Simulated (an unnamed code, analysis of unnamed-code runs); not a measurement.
Entries from a set of simulations; values are calculated unless marked as measured.

## MgIn2S4 (Fd-3m), nudged elastic band: V_S hop (3.8 Å) (q = 0)

The cell holds 55 atoms: 8 Mg, 16 In and 31 S. Cell: a = 10.758 Å, b = 10.758 Å, c = 10.758 Å, α = 90.0°, β = 90.0°, γ = 90.0°. It derives from MgIn2S4 (space group Fd-3m). Nearest the centre at fractional (0.625, 0.507, 0.243): In12 at 1.80 Å, S54 at 1.86 Å, Mg7 at 3.07 Å, Mg4 at 3.10 Å, S36 at 3.14 Å, S26 at 3.16 Å, In13 at 3.28 Å, In20 at 3.30 Å.

| Quantity | Value |
| --- | --- |
| method | plane-wave PAW DFT, PBEsol; relaxation of all atoms of a defect supercell (and 2 further levels or steps) |
| program | unnamed code |
| settings of one run | cutoff 420 eV, 1×1×1 k-mesh, hop length ideal 3.80675 Å |
| cost | 4 runs, 3.2 min in all on 4 threads of Intel Xeon 6975P-C (Granite Rapids), shared host (the runs of this entry) |
| notes | One k-point samples the zone, so gaps and level spacings can miss the band edges. What this leaves open: sampling at the zone centre alone can move energies of charged and open-shell states by tenths of an eV or more in cells of this size; spin–orbit coupling, which can matter with heavy atoms, is left out. |
| barrier forward | 0.75 eV (in doubt, see below) |
| barrier backward | 0.75 eV |
| end less start | 0.00 eV |
| hop length | 3.71 Å |
| band iterations, as the log counts them | 13 |

The top of the band lies 0.75 eV above the start and 0.75 eV above the end, which are alike in energy and neighbours. In at least one step between neighbouring images a covalent bond changes partner or an atom goes far. The images sample such a step coarsely, so the top may lie higher.

### Migration in MgIn2S4 (Fd-3m): V_S hop (3.8 Å), charge +2

The cell holds 55 atoms: 8 Mg, 16 In and 31 S. Its edges and angles: a = 10.758 Å, b = 10.758 Å, c = 10.758 Å, α = 90.0°, β = 90.0°, γ = 90.0°. It derives from MgIn2S4 (space group Fd-3m). Nearest the centre at fractional (0.625, 0.507, 0.243): S54 at 1.88 Å, In12 at 2.08 Å, Mg4 at 3.00 Å, S26 at 3.08 Å, S36 at 3.14 Å, In20 at 3.34 Å, S29 at 3.41 Å, S43 at 3.42 Å. The cell carries charge +2.

| Property | Result |
| --- | --- |
| method | plane-wave PAW DFT, PBEsol; relaxation of all atoms of a defect supercell at fixed charge in a uniform background (and 2 further levels or steps) |
| program | unnamed code |
| settings of one run | cutoff 420 eV, 1×1×1 k-mesh, hop length ideal 3.80675 Å |
| cost | 4 runs, 4.2 min in all on 4 threads of Intel Xeon 6975P-C (Granite Rapids), shared host (the runs of this entry) |
| notes | The cell carries charge +2 in a uniform background. One k-point samples the zone, so gaps and level spacings can miss the band edges. Keep in mind: sampling at the zone centre alone can move energies of charged and open-shell states by tenths of an eV or more in cells of this size; spin–orbit coupling, which can matter with heavy atoms, is left out. |
| barrier forward | 0.67 eV (in doubt, see below) |
| barrier backward | 0.67 eV |
| end less start | 0.00 eV |
| hop length | 3.76 Å |
| band iterations, as the log counts them | 14 |

The top of the band lies 0.67 eV above the start and 0.67 eV above the end, which are alike in energy and neighbours. In at least one step between neighbouring images a covalent bond changes partner or an atom goes far. The images sample such a step coarsely, so the top may lie higher.

[Hosts, paths, dates, database ids (printed as entryN), source tags and the programs' standing remarks are cut or masked in the printed files.]
